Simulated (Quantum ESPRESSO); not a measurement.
# MgO (Periclase): what a setting does to the phonons, part 2 of 4

Aim: how the phonons of MgO (Periclase) move with one setting, and at what cost.

Quantum ESPRESSO 7.5; DFT LDA, scalar-relativistic, plane waves, PseudoDojo norm-conserving pseudopotentials.

So far. Step 2 (A first look): A gap of 4.7 eV opens on this mesh, so the crystal is taken as an insulator; the start stands at -6.5 GPa. Step 4 (Ground state): The cell stands at -0.008 GPa, close enough for phonons. The relaxed cell has a = 4.160 Å (conventional setting).

The database entry behind the starting cell differs from later determinations by our own check (about 0.1 % long), so it need not match the best structure at ambient conditions.

## Step 5: Linear response at Γ

At q = 0 one unit cell holds all displacements; symmetry groups them into irreducible representations that are solved one by one. The response to a field gives ε∞ and the Born charges, which polar modes need.

File ph.in:

```
phonons
&INPUTPH
  prefix = 'x'
  outdir = './tmp'
  fildyn = 'g.dyn'
  tr2_ph = 1.0d-18
  epsil  = .true.
/
0.000000000000 0.000000000000 0.000000000000
```

On the command line:

```bash
$ OMP_NUM_THREADS=1 mpirun -n 4 ph.x -nk 4 -in ph.in > ph.out
```

Log:

```text
[banners, grids, parts of the stress and lines that vanish by symmetry left out]
[banner, memory and clock lines left out]
Program PHONON v.7.5

     ./tmp/x.save/

     IMPORTANT: XC functional enforced from input :
     Exchange-correlation= PW
                           (   1   4   0   0   0   0   0)
     Any further DFT definition will be discarded
     Please, verify this is what you really want

     G-vector sticks info

     Reading collected, re-writing distributed wavefunctions in ./tmp/

     Number and degeneracy of irreps per q-point
       N         xq(1)         xq(2)         xq(3)   N irreps
       1   0.000000000   0.000000000   0.000000000       2
        3   3

     Calculation of q =    0.0000000   0.0000000   0.0000000

     phonons

     bravais-lattice index     =            2
     lattice parameter (alat)  =       7.8619  a.u.
     unit-cell volume          =     121.4828 (a.u.)^3
     number of atoms/cell      =            2
     number of atomic types    =            2
     kinetic-energy cut-off    =      92.0000  Ry
     charge density cut-off    =     368.0000  Ry
     convergence threshold     =      1.0E-18
     beta                      =       0.7000
     number of iterations used =            4
     Exchange-correlation= PW
                           (   1   4   0   0   0   0   0)

     celldm(1)=    7.86185  celldm(2)=    0.00000  celldm(3)=    0.00000
     celldm(4)=    0.00000  celldm(5)=    0.00000  celldm(6)=    0.00000

     crystal axes: (cart. coord. in units of alat)
               a(1) = ( -0.5000  0.0000  0.5000 )
               a(2) = (  0.0000  0.5000  0.5000 )
               a(3) = ( -0.5000  0.5000  0.0000 )

     reciprocal axes: (cart. coord. in units 2 pi/alat)
               b(1) = ( -1.0000 -1.0000  1.0000 )
               b(2) = (  1.0000  1.0000  1.0000 )
               b(3) = ( -1.0000  1.0000 -1.0000 )

     Atoms inside the unit cell:

     Cartesian axes

     site n.  atom      mass           positions (alat units)
        1  Mg     24.3050   tau(    1) = (    0.00000    0.00000    0.00000  )
        2  O      15.9990   tau(    2) = (   -0.50000    0.50000    0.50000  )

     Computing dynamical matrix for
                    q = (   0.0000000   0.0000000   0.0000000 )

     49 Sym.Ops. (with q -> -q+G )

     G cutoff =  576.1533  (  14361 G-vectors)     FFT grid: ( 36, 36, 36)
     number of k points=    29
                       cart. coord. in units 2pi/alat
        k(    1) = (   0.0000000   0.0000000   0.0000000), wk =   0.0039062
        k(    2) = (  -0.1250000   0.1250000  -0.1250000), wk =   0.0312500
        k(    3) = (  -0.2500000   0.2500000  -0.2500000), wk =   0.0312500
        [... further k-points left out ...]

     PseudoPot. # 1 for Mg read from file:
     ./pseudo/Mg.upf
     Pseudo is Norm-conserving, Zval = 10.0
     Using radial grid of 1510 points,  4 beta functions with:
                l(1) =   0
                l(2) =   0
                l(3) =   1
                l(4) =   1

     PseudoPot. # 2 for O  read from file:
     ./pseudo/O.upf
     Pseudo is Norm-conserving + core correction, Zval =  6.0
     Using radial grid of  926 points,  5 beta functions with:
                l(1) =   0
                l(2) =   0
                l(3) =   1
                l(4) =   1
                l(5) =   2

     Mode symmetry, O_h (m-3m)  point group:

     Electric field:
     Dielectric constant
     Born effective charges as d Force / d E

     Atomic displacements:
     There are    2 irreducible representations

     Representation     1      3 modes -  To be done

     Representation     2      3 modes -  To be done

     Alpha used in Ewald sum =   2.8000

     Electric Fields Calculation

      iter #   1   av.it.:   5.9
      thresh= 1.000E-02 alpha_mix =  0.700 |ddv_scf|^2 =  8.640E-09

      iter #   2   av.it.:  11.2
      thresh= 9.295E-06 alpha_mix =  0.700 |ddv_scf|^2 =  9.351E-11

      iter #   3   av.it.:  11.4
      thresh= 9.670E-07 alpha_mix =  0.700 |ddv_scf|^2 =  6.567E-12

      iter #   4   av.it.:  11.5
      thresh= 2.563E-07 alpha_mix =  0.700 |ddv_scf|^2 =  8.799E-14

      iter #   5   av.it.:  11.4
      thresh= 2.966E-08 alpha_mix =  0.700 |ddv_scf|^2 =  3.307E-16

      iter #   6   av.it.:  11.5
      thresh= 1.818E-09 alpha_mix =  0.700 |ddv_scf|^2 =  1.178E-18

      iter #   7   av.it.:  12.0
      thresh= 1.086E-10 alpha_mix =  0.700 |ddv_scf|^2 =  2.262E-20

     End of electric fields calculation

          Dielectric constant in cartesian axis

          (       3.171216803       0.000000000       0.000000000 )
          (      -0.000000000       3.171216803      -0.000000000 )
          (       0.000000000      -0.000000000       3.171216803 )

          Effective charges (d Force / dE) in cartesian axis without acoustic sum rule applied (asr)

           atom    1  Mg    Mean Z*:        1.97193
      Ex  (        1.97193        0.00000       -0.00000 )
      Ey  (        0.00000        1.97193       -0.00000 )
      Ez  (        0.00000       -0.00000        1.97193 )
           atom    2  O     Mean Z*:       -1.97153
      Ex  (       -1.97153       -0.00000       -0.00000 )
      Ey  (       -0.00000       -1.97153        0.00000 )
      Ez  (        0.00000        0.00000       -1.97153 )

          Effective charges Sum: Mean:        0.00040
              0.00040        0.00000        0.00000
              0.00000        0.00040        0.00000
             -0.00000        0.00000        0.00040

          Effective charges (d Force / dE) in cartesian axis with asr applied:
           atom    1  Mg    Mean Z*:        1.97173
      E*x (        1.97173        0.00000        0.00000 )
      E*y (        0.00000        1.97173       -0.00000 )
      E*z (        0.00000       -0.00000        1.97173 )
           atom    2  O     Mean Z*:       -1.97173
      E*x (       -1.97173       -0.00000       -0.00000 )
      E*y (       -0.00000       -1.97173        0.00000 )
      E*z (        0.00000        0.00000       -1.97173 )

     Representation #   1 modes #   1   2   3

     Self-consistent Calculation

      iter #   1   av.it.:   7.0
      thresh= 1.000E-02 alpha_mix =  0.700 |ddv_scf|^2 =  1.123E-06

      iter #   2   av.it.:  11.7
      thresh= 1.060E-04 alpha_mix =  0.700 |ddv_scf|^2 =  5.877E-09

      iter #   3   av.it.:  11.7
      thresh= 7.666E-06 alpha_mix =  0.700 |ddv_scf|^2 =  1.340E-10

      iter #   4   av.it.:  11.7
      thresh= 1.158E-06 alpha_mix =  0.700 |ddv_scf|^2 =  1.066E-12

      iter #   5   av.it.:  11.9
      thresh= 1.032E-07 alpha_mix =  0.700 |ddv_scf|^2 =  8.538E-16

      iter #   6   av.it.:  12.2
      thresh= 2.922E-09 alpha_mix =  0.700 |ddv_scf|^2 =  2.088E-17

      iter #   7   av.it.:  12.3
      thresh= 4.569E-10 alpha_mix =  0.700 |ddv_scf|^2 =  8.989E-20

     End of self-consistent calculation

     Convergence has been achieved

     Representation #   2 modes #   4   5   6

     Self-consistent Calculation

      iter #   1   av.it.:   7.9
      thresh= 1.000E-02 alpha_mix =  0.700 |ddv_scf|^2 =  4.370E-06

      iter #   2   av.it.:  11.7
      thresh= 2.090E-04 alpha_mix =  0.700 |ddv_scf|^2 =  1.824E-08

      iter #   3   av.it.:  12.3
      thresh= 1.350E-05 alpha_mix =  0.700 |ddv_scf|^2 =  8.733E-11

      iter #   4   av.it.:  12.1
      thresh= 9.345E-07 alpha_mix =  0.700 |ddv_scf|^2 =  5.192E-12

      iter #   5   av.it.:  12.1
      thresh= 2.279E-07 alpha_mix =  0.700 |ddv_scf|^2 =  2.969E-14

      iter #   6   av.it.:  12.0
      thresh= 1.723E-08 alpha_mix =  0.700 |ddv_scf|^2 =  4.366E-17

      iter #   7   av.it.:  11.8
      thresh= 6.607E-10 alpha_mix =  0.700 |ddv_scf|^2 =  3.112E-18

      iter #   8   av.it.:  12.3
      thresh= 1.764E-10 alpha_mix =  0.700 |ddv_scf|^2 =  5.661E-21

     End of self-consistent calculation

     Convergence has been achieved

     Number of q in the star =    1
     List of q in the star:
          1   0.000000000   0.000000000   0.000000000

          Dielectric constant in cartesian axis

          (       3.171216803       0.000000000       0.000000000 )
          (      -0.000000000       3.171216803      -0.000000000 )
          (       0.000000000      -0.000000000       3.171216803 )

          Effective charges (d Force / dE) in cartesian axis without acoustic sum rule applied (asr)

           atom    1  Mg    Mean Z*:        1.97193
      Ex  (        1.97193        0.00000       -0.00000 )
      Ey  (        0.00000        1.97193       -0.00000 )
      Ez  (        0.00000       -0.00000        1.97193 )
           atom    2  O     Mean Z*:       -1.97153
      Ex  (       -1.97153       -0.00000       -0.00000 )
      Ey  (       -0.00000       -1.97153        0.00000 )
      Ez  (        0.00000        0.00000       -1.97153 )

          Effective charges Sum: Mean:        0.00040
              0.00040        0.00000        0.00000
              0.00000        0.00040        0.00000
             -0.00000        0.00000        0.00040

          Effective charges (d Force / dE) in cartesian axis with asr applied:
           atom    1  Mg    Mean Z*:        1.97173
      E*x (        1.97173        0.00000        0.00000 )
      E*y (        0.00000        1.97173       -0.00000 )
      E*z (        0.00000       -0.00000        1.97173 )
           atom    2  O     Mean Z*:       -1.97173
      E*x (       -1.97173       -0.00000       -0.00000 )
      E*y (       -0.00000       -1.97173        0.00000 )
      E*z (        0.00000        0.00000       -1.97173 )

     Diagonalizing the dynamical matrix

     q = (    0.000000000   0.000000000   0.000000000 )

 **************************************************************************
     freq (    1) =       0.093691 [THz] =       3.125199 [cm-1]
     freq (    2) =       0.093691 [THz] =       3.125199 [cm-1]
     freq (    3) =       0.093691 [THz] =       3.125199 [cm-1]
     freq (    4) =      12.263885 [THz] =     409.079157 [cm-1]
     freq (    5) =      12.263885 [THz] =     409.079157 [cm-1]
     freq (    6) =      12.263885 [THz] =     409.079157 [cm-1]
 **************************************************************************

     Mode symmetry, O_h (m-3m)  point group:

     freq (   1-   3) =          3.1  [cm-1]   --> T_1u G_15  G_4- I
     freq (   4-   6) =        409.1  [cm-1]   --> T_1u G_15  G_4- I
```

Elapsed: 43 s, on 4 MPI ranks of Arm Neoverse V2, shared host.

Numbers from this step:

```yaml
miss_of_the_charge_sum_rule: 4.00e-4 e
largest_acoustic_frequency_at_the_zone_centre_before_the_sum_rule: 3.13 cm⁻¹
highest_optical_zone_centre_mode_no_lo_to_term: 409.1 cm⁻¹
lowest_optical_zone_centre_mode: 409.1 cm⁻¹
mean_high_frequency_dielectric_constant: 3.171
largest_born_charge_in_size_third_of_the_trace: 1.972 e
```

Born charge (rows field, columns displacement), before the sum rule (e), principal values of the symmetric part by kind of site:

```tsv
atom	atoms with these values	low	middle	high	mean
Mg1	1	1.97	1.97	1.97	1.97
O2	1	-1.97	-1.97	-1.97	-1.97
```

In full for Mg1:

```
1.97 0.00 0.00
0.00 1.97 0.00
0.00 0.00 1.97
```

High-frequency dielectric tensor:

```
3.17 0.00 0.00
0.00 3.17 0.00
0.00 0.00 3.17
```

The acoustic modes at Γ come out as far as 3.1 cm⁻¹ from zero, where they should vanish, a small numerical error; the Born charges miss their sum rule by 4.0e-4 e, which is good.

## Step 6: Zone-centre analysis

A rigid shift of the crystal must cost nothing, but grids and finite bases break this; the acoustic sum rule is imposed before the matrix is diagonalised again. With Born charges the intensities follow, and the static dielectric tensor.

File dynmat.in:

```
&INPUT
  fildyn = 'g.dyn'
  asr    = 'simple'
  fileig = 'dynmat.eig'
  lperm  = .true.
/
```

On the command line:

```bash
$ dynmat.x -in dynmat.in > dynmat.out
```

Log:

```text
[banner, memory and clock lines left out]
Program DYNMAT v.7.5

     Reading Dynamical Matrix from file g.dyn
     ...Force constants read
     ...epsilon and Z* read
     A direction for q was not specified:TO-LO splitting will be absent

     Polarizability (A^3 units)
     multiply by 0.580134 for Clausius-Mossotti correction
         3.110367   -0.000000    0.000000
         0.000000    3.110367   -0.000000
         0.000000   -0.000000    3.110367

     IR activities are in (D/A)^2/amu units

# mode   [cm-1]    [THz]      IR
    1     -0.00   -0.0000    0.0000
    2     -0.00   -0.0000    0.0000
    3     -0.00   -0.0000    0.0000
    4    409.07   12.2637    9.2966
    5    409.07   12.2637    9.2966
    6    409.07   12.2637    9.2966

Electronic dielectric permittivity tensor (relative, adimensional)
         3.171217   -0.000000    0.000000
         0.000000    3.171217   -0.000000
         0.000000   -0.000000    3.171217

 ... with zone-center polar mode contributions
         9.753218    0.000000    0.000000
         0.000000    9.753218    0.000000
         0.000000    0.000000    9.753218
```

Wall time 0.47 s (1 thread).

Numbers from this step:

| Property | Result |
| --- | --- |
| mean static dielectric constant | 9.753 |

Unit eigenvectors of the mass-weighted matrix after the sum rule; no LO-TO term. The modes at Γ (shares of kinetic energy by element, %):

```tsv
mode	frequency (cm⁻¹)	symmetry	Mg %	O %
1	0.0	acoustic	60	40
2	0.0	acoustic	60	40
3	0.0	acoustic	60	40
4	409.1	T1u	40	60
5	409.1	T1u	40	60
6	409.1	T1u	40	60
```

Displacements in mode 4 (409.1 cm⁻¹), the largest set to 1:
```
Mg1  0.00 -0.66  0.00
O2   0.00  1.00  0.00
```

Degenerate modes summed, no LO-TO term. Lines of the infrared spectrum (strongest = 100):

```tsv
position (cm⁻¹)	lines merged	label	IR intensity, relative
409	3	T1u	100
```

Static dielectric tensor (ions relaxed, fixed cell):

```
9.75 0.00 0.00
0.00 9.75 0.00
0.00 0.00 9.75
```

The rule moves no optical mode by more than 0.1 cm⁻¹.

## Step 7: Modes along a direction of q (1 0 0)

A longitudinal polar mode sets up a macroscopic field that stiffens it; the term hangs on the direction from which q goes to zero.

File dynmat.in:

```
&INPUT
  fildyn = 'g.dyn'
  asr    = 'simple'
  fileig = 'dynmat.eig'
  q(1)   = 1.0
  q(2)   = 0.0
  q(3)   = 0.0
/
```

On the command line:

```bash
$ dynmat.x -in dynmat.in > dynmat.out
```

Log:

```text
[banner, memory and clock lines left out]
Program DYNMAT v.7.5

     Reading Dynamical Matrix from file g.dyn
     ...Force constants read
     ...epsilon and Z* read

     Polarizability (A^3 units)
     multiply by 0.580134 for Clausius-Mossotti correction
         3.110367   -0.000000    0.000000
         0.000000    3.110367   -0.000000
         0.000000   -0.000000    3.110367

     IR activities are in (D/A)^2/amu units

# mode   [cm-1]    [THz]      IR
    1     -0.00   -0.0000    0.0000
    2     -0.00   -0.0000    0.0000
    3     -0.00   -0.0000    0.0000
    4    409.07   12.2637    9.2966
    5    409.07   12.2637    9.2966
    6    717.40   21.5071    9.2966
```

It took 0.47 s on 1 thread.

This step gave:

```yaml
highest_mode_moved_by_the_lo_to_term: 717.4 cm⁻¹
```

Zone-centre frequencies as printed; negative means imaginary. Modes:

```tsv
mode	frequency (cm⁻¹)
1	0
2	0
3	0
4	409.1
5	409.1
6	717.4
```

The field moves one mode, from 409 to 717 cm⁻¹; the others stay.

## Step 8: Self-consistent run for the response, k mesh 4×4×4

The response is a sum over the zone, so the k mesh is scanned at a fixed cell.

File scf.in:

```
&CONTROL
  calculation = 'scf'
  prefix      = 'x'
  outdir      = './tmp'
  pseudo_dir  = './pseudo'
  tprnfor     = .true.
  tstress     = .true.
/
&SYSTEM
  ibrav       = 2
  celldm(1)   = 7.86185396
  nat         = 2
  ntyp        = 2
  ecutwfc     = 92.0
  occupations = 'fixed'
  nbnd        = 10
/
&ELECTRONS
  conv_thr         = 1.0d-12
  mixing_beta      = 0.7
  electron_maxstep = 100
/
ATOMIC_SPECIES
 Mg     24.3050  Mg.upf
 O      15.9990  O.upf
ATOMIC_POSITIONS crystal
 Mg     0.000000000   0.000000000   0.000000000
 O      0.500000000   0.500000000   0.500000000
K_POINTS automatic
 4 4 4 0 0 0
```

On the command line:

```bash
$ OMP_NUM_THREADS=1 mpirun -n 4 pw.x -nk 4 -in scf.in > scf.out
```

Log:

```text
[banners, grids, parts of the stress and lines that vanish by symmetry left out]
[banner, memory and clock lines left out]
Program PWSCF v.7.5

[...]
kinetic-energy cutoff     =      92.0000  Ry
     charge density cutoff     =     368.0000  Ry
     scf convergence threshold =      1.0E-12
[...]
Exchange-correlation= SLA  PW   NOGX NOGC
                           (   1   4   0   0   0   0   0)
[...]
48 Sym. Ops., with inversion, found
[...]
number of k points=     8
[...]
End of self-consistent calculation
[...]
highest occupied, lowest unoccupied level (ev):     8.1708   13.2233
!    total energy              =    -151.83424441 Ry
[...]
convergence has been achieved in  12 iterations
[...]
atom    1 type  1   force =     0.00000000    0.00000000    0.00000000
     atom    2 type  2   force =     0.00000000    0.00000000    0.00000000
     Total force =     0.000000     Total SCF correction =     0.000000
[...]
total   stress  (Ry/bohr**3)                   (kbar)     P=        0.29
[...]
XML data file, charge density, pseudopotentials, collected wavefunctions
```

The job ended after 1.4 s (4 MPI ranks).

## Step 9: Linear response at Γ, k mesh 4×4×4

It starts from a fresh copy of the ground state of step 8.

Changes to ph.in since step 5:

```diff
@@ -4,3 +4,3 @@
   outdir = './tmp'
-  fildyn = 'g.dyn'
+  fildyn = 's.dyn'
   tr2_ph = 1.0d-18
```

On the command line:

```bash
$ OMP_NUM_THREADS=1 mpirun -n 4 ph.x -nk 4 -in ph.in > ph.out
```

Log:

```text
[banners, grids, parts of the stress and lines that vanish by symmetry left out]
[banner, memory and clock lines left out]
Program PHONON v.7.5

[...]
Exchange-correlation= PW
                           (   1   4   0   0   0   0   0)
[...]
kinetic-energy cut-off    =      92.0000  Ry
     charge density cut-off    =     368.0000  Ry
     convergence threshold     =      1.0E-18
[...]
Exchange-correlation= PW
                           (   1   4   0   0   0   0   0)
[...]
q = (   0.0000000   0.0000000   0.0000000 )
     49 Sym.Ops. (with q -> -q+G )
     G cutoff =  576.1533  (  14361 G-vectors)     FFT grid: ( 36, 36, 36)
     number of k points=     8
[...]
Mode symmetry, O_h (m-3m)  point group:
[...]
Dielectric constant
[...]
End of electric fields calculation
          Dielectric constant in cartesian axis
          (       3.346714969      -0.000000000      -0.000000000 )
[...]
Ey  (       -0.00000        1.96623       -0.00000 )
      Ez  (        0.00000       -0.00000        1.96623 )
           atom    2  O     Mean Z*:       -2.06174
      Ex  (       -2.06174        0.00000       -0.00000 )
      Ey  (        0.00000       -2.06174        0.00000 )
      Ez  (       -0.00000        0.00000       -2.06174 )
          Effective charges Sum: Mean:       -0.09551
[...]
Effective charges (d Force / dE) in cartesian axis with asr applied:
           atom    1  Mg    Mean Z*:        2.01398
[...]
atom    2  O     Mean Z*:       -2.01398
[...]
q = (    0.000000000   0.000000000   0.000000000 )
[...]
freq (    1) =       0.089835 [THz] =       2.996582 [cm-1]
     freq (    2) =       0.089835 [THz] =       2.996582 [cm-1]
     freq (    3) =       0.089835 [THz] =       2.996582 [cm-1]
     freq (    4) =      12.235853 [THz] =     408.144140 [cm-1]
     freq (    5) =      12.235853 [THz] =     408.144140 [cm-1]
     freq (    6) =      12.235853 [THz] =     408.144140 [cm-1]
[...]
Mode symmetry, O_h (m-3m)  point group:
     freq (   1-   3) =          3.0  [cm-1]   --> T_1u G_15  G_4- I
     freq (   4-   6) =        408.1  [cm-1]   --> T_1u G_15  G_4- I
```

It took 13 s on 4 MPI ranks; 53 s of CPU time.

## Step 10: Self-consistent run for the response, k mesh 6×6×6

Changes to scf.in since step 8:

```diff
@@ -29,2 +29,2 @@
 K_POINTS automatic
- 4 4 4 0 0 0
+ 6 6 6 0 0 0
```

On the command line:

```bash
$ OMP_NUM_THREADS=1 mpirun -n 4 pw.x -nk 4 -in scf.in > scf.out
```

Log:

```text
[banners, grids, parts of the stress and lines that vanish by symmetry left out]
[banner, memory and clock lines left out]
Program PWSCF v.7.5

[...]
kinetic-energy cutoff     =      92.0000  Ry
     charge density cutoff     =     368.0000  Ry
     scf convergence threshold =      1.0E-12
[...]
Exchange-correlation= SLA  PW   NOGX NOGC
                           (   1   4   0   0   0   0   0)
[...]
48 Sym. Ops., with inversion, found
[...]
number of k points=    16
[...]
End of self-consistent calculation
[...]
highest occupied, lowest unoccupied level (ev):     8.1566   13.2180
!    total energy              =    -151.83519057 Ry
[...]
convergence has been achieved in  12 iterations
[...]
atom    1 type  1   force =     0.00000000   -0.00000000   -0.00000000
     atom    2 type  2   force =     0.00000000    0.00000000    0.00000000
     Total force =     0.000000     Total SCF correction =     0.000000
[...]
total   stress  (Ry/bohr**3)                   (kbar)     P=       -0.10
[...]
XML data file, charge density, pseudopotentials, collected wavefunctions
```

Run time: 2 s. Hardware: 4 MPI ranks.

[end of part 2 of 4]

[Host names and launcher messages were left out of these logs when they were recorded.]

[Logs are printed without paths, hosts, clocks, repeated set-up lines and the standing remarks that a program may print on its own settings, such as how far it seeks lower states.]

[Hosts, paths, dates, database ids (printed as entryN), source tags and the programs' standing remarks are cut or masked in the printed files.]
